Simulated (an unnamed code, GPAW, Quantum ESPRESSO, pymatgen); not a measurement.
# How much do settings move the PBEsol cell of TiSb2?

A determination of TiSb2 (doi:10.1021/ic070284p, 2007; from the Crystallography Open Database) has the symmetry I4/mcm by its coordinates and, in the standard setting, a = 6.6600 Å, c = 5.8180 Å, at 293 K. Of 1 other database entry left by a screen for date, conditions and known doubts (one for each paper, copies merged, outliers from papers on other subjects dropped), 1 agrees within 0.3 % on the edges; its volume differs by -0.4 %. The calculations give a static lattice, without the thermal and zero-point expansion that the measured cell holds, so a cell somewhat smaller than measured can be the better one. Before PBEsol is judged against this, how far do numerical settings move its result?

Main program and level: unnamed code; plane-wave DFT, scalar-relativistic, without spin-orbit coupling; levels PBEsol, program as each step says.

**1. The starting structure**

Symmetry: I4/mcm, No. 140, tetragonal system. Conventional cell: a = 6.660 Å, b = 6.660 Å, c = 5.818 Å, α = 90.00°, β = 90.00°, γ = 90.00°. Nearest to Ti lie 2 Ti at 2.91 Å and 8 Sb at 2.92 Å. Nearest to Sb lie 1 Sb at 2.85 Å and 4 Ti at 2.92 Å. Farther neighbours are not listed.

**2. PBEsol, the base run**

The work starts with PBEsol at the base settings of this series. The cutoff is 420 eV.

input.yaml reads:

```yaml
crystal:
  lattice:
    - [-3.33, 3.33, 2.909]
    - [3.33, -3.33, 2.909]
    - [3.33, 3.33, -2.909]
  atoms:
    - { symbol: Ti, position: [0.25, 0.25, 0.0] }
    - { symbol: Ti, position: [0.75, 0.75, 0.0] }
    - { symbol: Sb, position: [0.65156, 0.15156, 0.80312] }
    - { symbol: Sb, position: [0.15156, 0.34844, 0.5] }
    - { symbol: Sb, position: [0.34844, 0.84844, 0.19688] }
    - { symbol: Sb, position: [0.84844, 0.65156, 0.5] }
kpoints:
  mp_grid: { grid: [8, 8, 8] }
scf:
  occupations: { method: fermi_dirac, width: 0.05 }
hamiltonian:
  xc: pbesol
  pseudopotentials: { kind: paw, paw: { folder: soft_1 }, xc_functional: pbe }
relax:
  f_tol: 0.01
  max_steps: 60
  cell: { stress_tol: 0.02 }
output:
  forces: true
  stress: true
  write_density: true
  write_potential: true
  elf: true
  volumetric_format: npy
```

On the command line:

```console
> dft run input.yaml --threads 4 --pin off --max-ram 10240MiB --backend cpu --events-out ev --progress --plain --runs-dir out
```

Numbers of over 12 decimals in the logs are rounded to 6 here.

The log of the run:

```text
Engine: dft, aarch64-unknown-linux-gnu
Pseudopotentials: kind: paw
Pseudopotential: Ti, paw, valence charge 12, recommended cutoff 420 eV (normal), soft_1/Ti.paw
Pseudopotential: Sb, paw, valence charge 15, recommended cutoff 420 eV (normal), soft_1/Sb.paw
Functional definition: PBEsol
  exchange = pbesol_x
  correlation = pbesol_c
Crystal: 6 atoms, lattice volume = 129.030 Å³
Basis set: ecut = 420 eV, 2513 PW (Γ), exchange–correlation on 80×80×80 points (8 copies of the dense FFT grid, shifted against one another)
Bands: 51, of which v1, the nominal top of the filled ones, is band 42 counted from 1 (41 counted from 0)
Symmetry: 16 space group operations
Space group: I4/mcm (ITA 140), of the structure as read, at distance tolerance 5.1e-5 Å
k-points: 59 of 512
Non-local potential: Ti, projectors of the file, l = 0: 3, l = 1: 2, l = 2: 3, l = 3: 1
Non-local potential: Sb, projectors of the file, l = 0: 2, l = 1: 2, l = 2: 2, l = 3: 1
PAW form: soft (Blöchl's): semilocal exchange-correlation on the pseudo side does not see the compensation charge
PAW frozen core: Ti, regenerated for the run's functional, and the local potential with it (the file was generated under x = pbe(κ = 0.804, μ = 0.219515), c = pbe(β = 0.066725))
PAW frozen core: Sb, regenerated for the run's functional, and the local potential with it (the file was generated under x = pbe(κ = 0.804, μ = 0.219515), c = pbe(β = 0.066725))
PAW one-centre angular grid: Ti, 590 points (default); XC on 64 Gauss nodes
PAW one-centre angular grid: Sb, 590 points (default); XC on 64 Gauss nodes
Initial density: superposition of atomic densities (chi_scale 0.1, normalization cell, long waves kept (reshape's long-wave potential 0.00 eV rms))
Initial wavefunctions: pseudopotential atomic-orbital guess
Functional: x = pbesol(κ = 0.804, μ = 0.123457), c = pbesol(β = 0.046)
SCF iter   1: F=—  HF=-30588.923440 eV  |F-HF|=—  |Δ(HF+E_count)|=         —  Δρ=1.17e-1  dr2=4.80e1  ethr=3.10e-3  ⟨swp⟩=6.8  Hψ=10915  notcnv=0  defer=1
preconditioner: auto → Kerker (q_TF=auto, 2.540 Å⁻¹)  [metal: Δε(μ)=0.018 eV  Ē_g=18.729 eV  σ=0.050 eV  W_gap=0.09  n_scr=42 (ndim 8)  ℏωp=27.0 eV  f_vac=0.000  D(μ)=3.87/eV (n_scr^D=18)]
SCF iter   2: F=—  HF=-30585.296633 eV  |F-HF|=—  |Δ(HF+E_count)|=    3.63e0  Δρ=5.92e-2  dr2=1.48e1  ethr=3.10e-3  ⟨swp⟩=3.2  Hψ=4954  notcnv=0  defer=50
SCF iter   3: F=—  HF=-30583.358533 eV  |F-HF|=—  |Δ(HF+E_count)|=    1.94e0  Δρ=1.32e-2  dr2=7.78e-1  ethr=3.10e-3  ⟨swp⟩=3.4  Hψ=5206  notcnv=0  defer=49
SCF iter   4: F=—  HF=-30583.249454 eV  |F-HF|=—  |Δ(HF+E_count)|=   1.09e-1  Δρ=2.56e-3  dr2=8.56e-3  ethr=9.26e-4  ⟨swp⟩=2.7  Hψ=4045  notcnv=0  defer=65
SCF iter   5: F=—  HF=-30583.249811 eV  |F-HF|=—  |Δ(HF+E_count)|=   3.57e-4  Δρ=6.63e-4  dr2=7.36e-4  ethr=1.02e-5  ⟨swp⟩=2.1  Hψ=4256  notcnv=0  defer=65
SCF iter   6: F=—  HF=-30583.249692 eV  |F-HF|=—  |Δ(HF+E_count)|=   1.19e-4  Δρ=1.85e-4  dr2=6.95e-5  ethr=8.77e-7  ⟨swp⟩=2.2  Hψ=3802  notcnv=0  defer=65
SCF iter   7: F=—  HF=-30583.249674 eV  |F-HF|=—  |Δ(HF+E_count)|=   1.74e-5  Δρ=3.97e-5  dr2=2.08e-6  ethr=8.27e-8  ⟨swp⟩=2.0  Hψ=4938  notcnv=0  defer=65
SCF iter   8: F=—  HF=-30583.249674 eV  |F-HF|=—  |Δ(HF+E_count)|=   5.71e-7  Δρ=1.24e-5  dr2=2.09e-7  ethr=2.47e-9  ⟨swp⟩=2.0  Hψ=5221  notcnv=0  defer=65
SCF iter   9: F=-30583.249674 eV  HF=-30583.249674 eV  |F-HF|=2.77e-9  |Δ(HF+E_count)|=   5.36e-8  Δρ=2.56e-6  dr2=7.11e-9  ethr=1.19e-10  ⟨swp⟩=8.1  Hψ=16996  notcnv=0
SCF 1 converged in 9 iterations: F = -30583.249674 eV  dr2 = 7.11e-9
  greatest PAW one-centre occupation: 0.998 electrons in one spin orbital (limit 2), on the Ti atom at site 1 (counted from 0), in its partial waves of l = 0
relax step   1: F+E_penalty+E_count = -30583.24967386 eV  Δ(F+E_penalty+E_count) = +0.000e0 eV  max|allowed force component| = 1.199e-1 eV/Å  Δτ_max = 0.0000 Å  P = -2.230 GPa  Ω = 129.030 Å³  (9 SCF iters, dr2 threshold 1.00e-7 eV, accepted)
[...]
relax step   2: F+E_penalty+E_count = -30583.24094380 eV  Δ(F+E_penalty+E_count) = +8.730e-3 eV  max|allowed force component| = 1.631e-1 eV/Å  Δτ_max = 0.0321 Å  P = +3.042 GPa  Ω = 122.123 Å³  energy of the carried Pulay correction = +1.048e-3 eV  (7 SCF iters, dr2 threshold 6.00e-7 eV, rejected (line search))
[...]
relax step   3: F+E_penalty+E_count = -30583.28218956 eV  Δ(F+E_penalty+E_count) = -3.252e-2 eV  max|allowed force component| = 1.022e-2 eV/Å  Δτ_max = 0.0124 Å  P = -0.259 GPa  Ω = 126.121 Å³  energy of the carried Pulay correction = +4.346e-4 eV  (10 SCF iters, accepted)
[...]
relax step   4: F+E_penalty+E_count = -30583.28267508 eV  Δ(F+E_penalty+E_count) = -4.855e-4 eV  max|allowed force component| = 8.959e-3 eV/Å  Δτ_max = 0.0001 Å  P = +0.008 GPa  Ω = 125.741 Å³  energy of the carried Pulay correction = +4.920e-4 eV  (6 SCF iters, dr2 threshold 4.29e-7 eV, accepted)
[...]
relax step   5: F+E_penalty+E_count = -30583.28272355 eV  Δ(F+E_penalty+E_count) = -4.847e-5 eV  max|allowed force component| = 5.024e-3 eV/Å  Δτ_max = 0.0016 Å  P = -0.010 GPa  Ω = 125.768 Å³  energy of the carried Pulay correction = +4.879e-4 eV  (6 SCF iters, accepted)
[...]
relax step   6: F+E_penalty+E_count = -30583.28221444 eV  Δ(F+E_penalty+E_count) = +5.091e-4 eV  max|allowed force component| = 5.052e-3 eV/Å  Δτ_max = 0.0000 Å  P = -0.008 GPa  Ω = 125.768 Å³  stress off target by 1.11e-2 GPa  SCF on the basis re-selected at this cell (its energy is not comparable with the rows above)  (9 SCF iters)
basis re-selected at this cell: Δ(F+E_penalty+E_count) = +5.091e-4 eV, ΔP = +0.002 GPa vs the last step (what re-selecting the basis moved, of the pressure what is left beyond the Pulay correction that the steps carried, after the strain that the cell walked since its last selection, with what the two solves' SCF thresholds leave and, on support functions, any second-order correction that the steps lacked; it is no m [...]
SCF converged after 9 iterations
Free energy (F): -30583.282214 eV
Harris-Foulkes:  -30583.282214 eV  (|F-HF|=0.00e0)
Internal energy: -30583.269071 eV  (E = F + TS)
E sigma→0 (E₀):  -30583.275643 eV
Entropy (-TS):   -0.013144 eV (-2.191 meV/atom)
Fermi energy:    14.172540 eV
--- Per-component energies (eV) ---
  E_band       = -723.479203
  E_kinetic    = 1224.186192
  E_local      = -6995.879798  (includes V_loc(G=0)·N_el)
  E_nonlocal   = 1695.745450
  E_hartree    = 2899.190217
  E_xc         = -626.898489
  E_vxc        = -658.359766  (∫ρ·V_xc dr)
  E_paw        = -19912.749201  (= ΣΔE_a)
  E_vpaw       = -1787.552108  (= ΣTr[D̂ρ^β])
  E_aug_tail   = 0.000391  (compensation charges beyond the density's cutoff)
  E_ewald      = -8868.470023
  E_core_change = 1.606189  (= ΣΔE_core)
  E_smearing   = -0.013144  (= −TS)
  E_closure    = -0.000000  (closes the sum)
  Σ components = -30583.282214   (vs F -30583.282214, Δ=0.00e0)
--- Forces (eV/Å), atoms counted from 1 ---
  atom   1  Ti     0.00000000    -0.00000000     0.00000000
  atom   2  Ti    -0.00000000     0.00000000     0.00000000
  atom   3  Sb    -0.00505232    -0.00505232     0.00000000
  atom   4  Sb     0.00505232    -0.00505232     0.00000000
  atom   5  Sb     0.00505232     0.00505232     0.00000000
  atom   6  Sb    -0.00505232     0.00505232    -0.00000000
  max |Σ_I F_I| component: 6.94e-18 eV/Å
--- Stress (GPa, compression-positive) ---
       -0.011076       0.000000       0.000000
        0.000000      -0.011076       0.000000
        0.000000      -0.000000      -0.001626
  P = ⅓ Tr σ = -0.0079 GPa (-0.079 kbar)
--- Band table (eV; the first three rows and the last of 59) ---
  k-point 0: bands = [... 38 lower, 11.0729, 11.7036, 12.4538, 13.2499, 14.5425, 14.9873, 15.6316, 15.6316, ... 5 higher]
  k-point 1: bands = [... 38 lower, 11.6184, 11.6675, 12.3445, 13.1488, 14.7827, 15.1371, 15.4816, 15.7706, ... 5 higher]
  k-point 2: bands = [... 38 lower, 12.0798, 12.2916, 12.4135, 12.9373, 14.8679, 15.2114, 15.7197, 15.9544, ... 5 higher]
  k-point 58: bands = [... 38 lower, 13.5210, 13.5948, 13.6410, 14.7645, 14.7645, 14.8311, 14.9539, 16.1723, ... 5 higher]
--- Relaxed structure (5 steps of the walk, 4 accepted, 1 SCFs on fresh bases) ---
  F+E_penalty+E_count = -30583.28221444 eV   max|allowed force component| = 5.052e-3 eV/Å   (the final SCF, on the basis selected at the relaxed cell)
  cell:  # Å, volume = 125.7681 Å³
    - [-3.317959, 3.317959, 2.856068]
    - [3.317959, -3.317959, 2.856068]
    - [3.317959, 3.317959, -2.856068]
  atoms:
    - { symbol: Ti, position: [0.25, 0.25, 0] }
    - { symbol: Ti, position: [0.75, 0.75, 0] }
    - { symbol: Sb, position: [0.653053, 0.153053, 0.806106] }
    - { symbol: Sb, position: [0.153053, 0.346947, 0.500000] }
    - { symbol: Sb, position: [0.346947, 0.846947, 0.193894] }
    - { symbol: Sb, position: [0.846947, 0.653053, 0.500000] }
```

It took 38 s on 4 threads of Arm Neoverse V1, shared host; peak memory 0.67 GiB.

The PAW files were generated with PBE; the program regenerates their frozen core and local potential for this functional.

Relaxation path:

| step | energy less that of the first step (eV) | largest force component (eV/Å) | pressure (GPa) | volume (Å³) |
| --- | --- | --- | --- | --- |
| 1 | 0.0000 | 0.1199 | -2.23 | 129.03 |
| 2 | 0.0087 | 0.1631 | 3.04 | 122.12 |
| 3 | -0.0325 | 0.0102 | -0.26 | 126.12 |
| 4 | -0.0330 | 0.0090 | 0.01 | 125.74 |
| 5 | -0.0331 | 0.0050 | -0.01 | 125.77 |
| 6* | -0.0325 | 0.0051 | -0.01 | 125.77 |

Relaxation steps marked * repeat the geometry before them on a plane-wave basis chosen anew for their cell, so energy and pressure can jump there. Relaxation step 2 was tried and not accepted.

The run keeps the 16 symmetry operations that it works with, so distortions that break them were not tested.

| conventional cell, symmetrised | before | after | change |
| --- | --- | --- | --- |
| a (Å) | 6.660 | 6.636 | -0.4 % |
| b (Å) | 6.660 | 6.636 | -0.4 % |
| c (Å) | 5.818 | 5.712 | -1.8 % |
| volume (Å³/atom) | 21.51 | 20.96 | -2.5 % |

The atoms that moved most (Å, as changes of fractional coordinates times the final cell):

| atom | dx | dy | dz | length |
| --- | --- | --- | --- | --- |
| Sb3 | 0.010 | 0.010 | 0.000 | 0.014 |
| Sb6 | 0.010 | -0.010 | 0.000 | 0.014 |
| Sb5 | -0.010 | -0.010 | 0.000 | 0.014 |
| Sb4 | -0.010 | 0.010 | 0.000 | 0.014 |

The relaxed structure:

```
Ti Sb
1.0
    -3.31796    3.31796    2.85607
     3.31796   -3.31796    2.85607
     3.31796    3.31796   -2.85607
Ti Sb
2 4
Direct
  0.25000 0.25000 0.00000
  0.75000 0.75000 0.00000
  0.65305 0.15305 0.80611
  0.15305 0.34695 0.50000
  0.34695 0.84695 0.19389
  0.84695 0.65305 0.50000
```

Conventional cell: a = 6.6359 Å (-0.36 %), c = 5.7121 Å (-1.82 %); volume 20.961 Å³ an atom.

PBEsol: volume error -2.5 %.

**3. PBEsol, k-mesh 4×4×4**

This run takes the base input with another k-mesh, to see whether the cell has converged in Brillouin-zone sampling.

Edit input.yaml of step 2 so:

```diff
@@ -13,3 +13,3 @@
 kpoints:
-  mp_grid: { grid: [8, 8, 8] }
+  mp_grid: { grid: [4, 4, 4] }
 scf:
@@ -26,5 +26 @@
   stress: true
-  write_density: true
-  write_potential: true
-  elf: true
-  volumetric_format: npy
```

The log of the run:

```text
[...]
Crystal: 6 atoms, lattice volume = 129.030 Å³
Basis set: ecut = 420 eV, 2513 PW (Γ), exchange–correlation on 80×80×80 points (8 copies of the dense FFT grid, shifted against one another)
Bands: 51, of which v1, the nominal top of the filled ones, is band 42 counted from 1 (41 counted from 0)
Symmetry: 16 space group operations
[...]
k-points: 13 of 64
[...]
cell:  # Å, volume = 125.9002 Å³
    - [-3.318039, 3.318039, 2.858929]
    - [3.318039, -3.318039, 2.858929]
    - [3.318039, 3.318039, -2.858929]
  atoms:
    - { symbol: Ti, position: [0.25, 0.25, 0] }
    - { symbol: Ti, position: [0.75, 0.75, 0] }
    - { symbol: Sb, position: [0.652580, 0.152580, 0.805161] }
    - { symbol: Sb, position: [0.152580, 0.347420, 0.500000] }
    - { symbol: Sb, position: [0.347420, 0.847420, 0.194839] }
    - { symbol: Sb, position: [0.847420, 0.652580, 0.500000] }
[key lines of the parts left out:]
SCF converged after 9 iterations
Free energy (F): -30583.264287 eV
Fermi energy:    14.114574 eV
P = ⅓ Tr σ = 0.0038 GPa (0.038 kbar)
```

Run time: 8.9 s. Hardware: 4 threads; peak memory 0.51 GiB; 33 s of CPU time.

Conventional cell: a = 6.6361 Å (-0.36 %), c = 5.7179 Å (-1.72 %); volume 20.983 Å³ an atom.

PBEsol, k-mesh 4×4×4: volume error -2.4 %, against -2.5 % for PBEsol; the edges move by 0.10 % at most.

[end of part 1 of 2]

[Logs are printed without paths, hosts, clocks, repeated set-up lines and the standing remarks that a program may print on its own settings, such as how far it seeks lower states.]

[Hosts, paths, dates, database ids (printed as entryN), source tags and the programs' standing remarks are cut or masked in the printed files.]

[Quantum ESPRESSO's closing line is left out.]

[This study's Quantum ESPRESSO runs used version 7.5.]
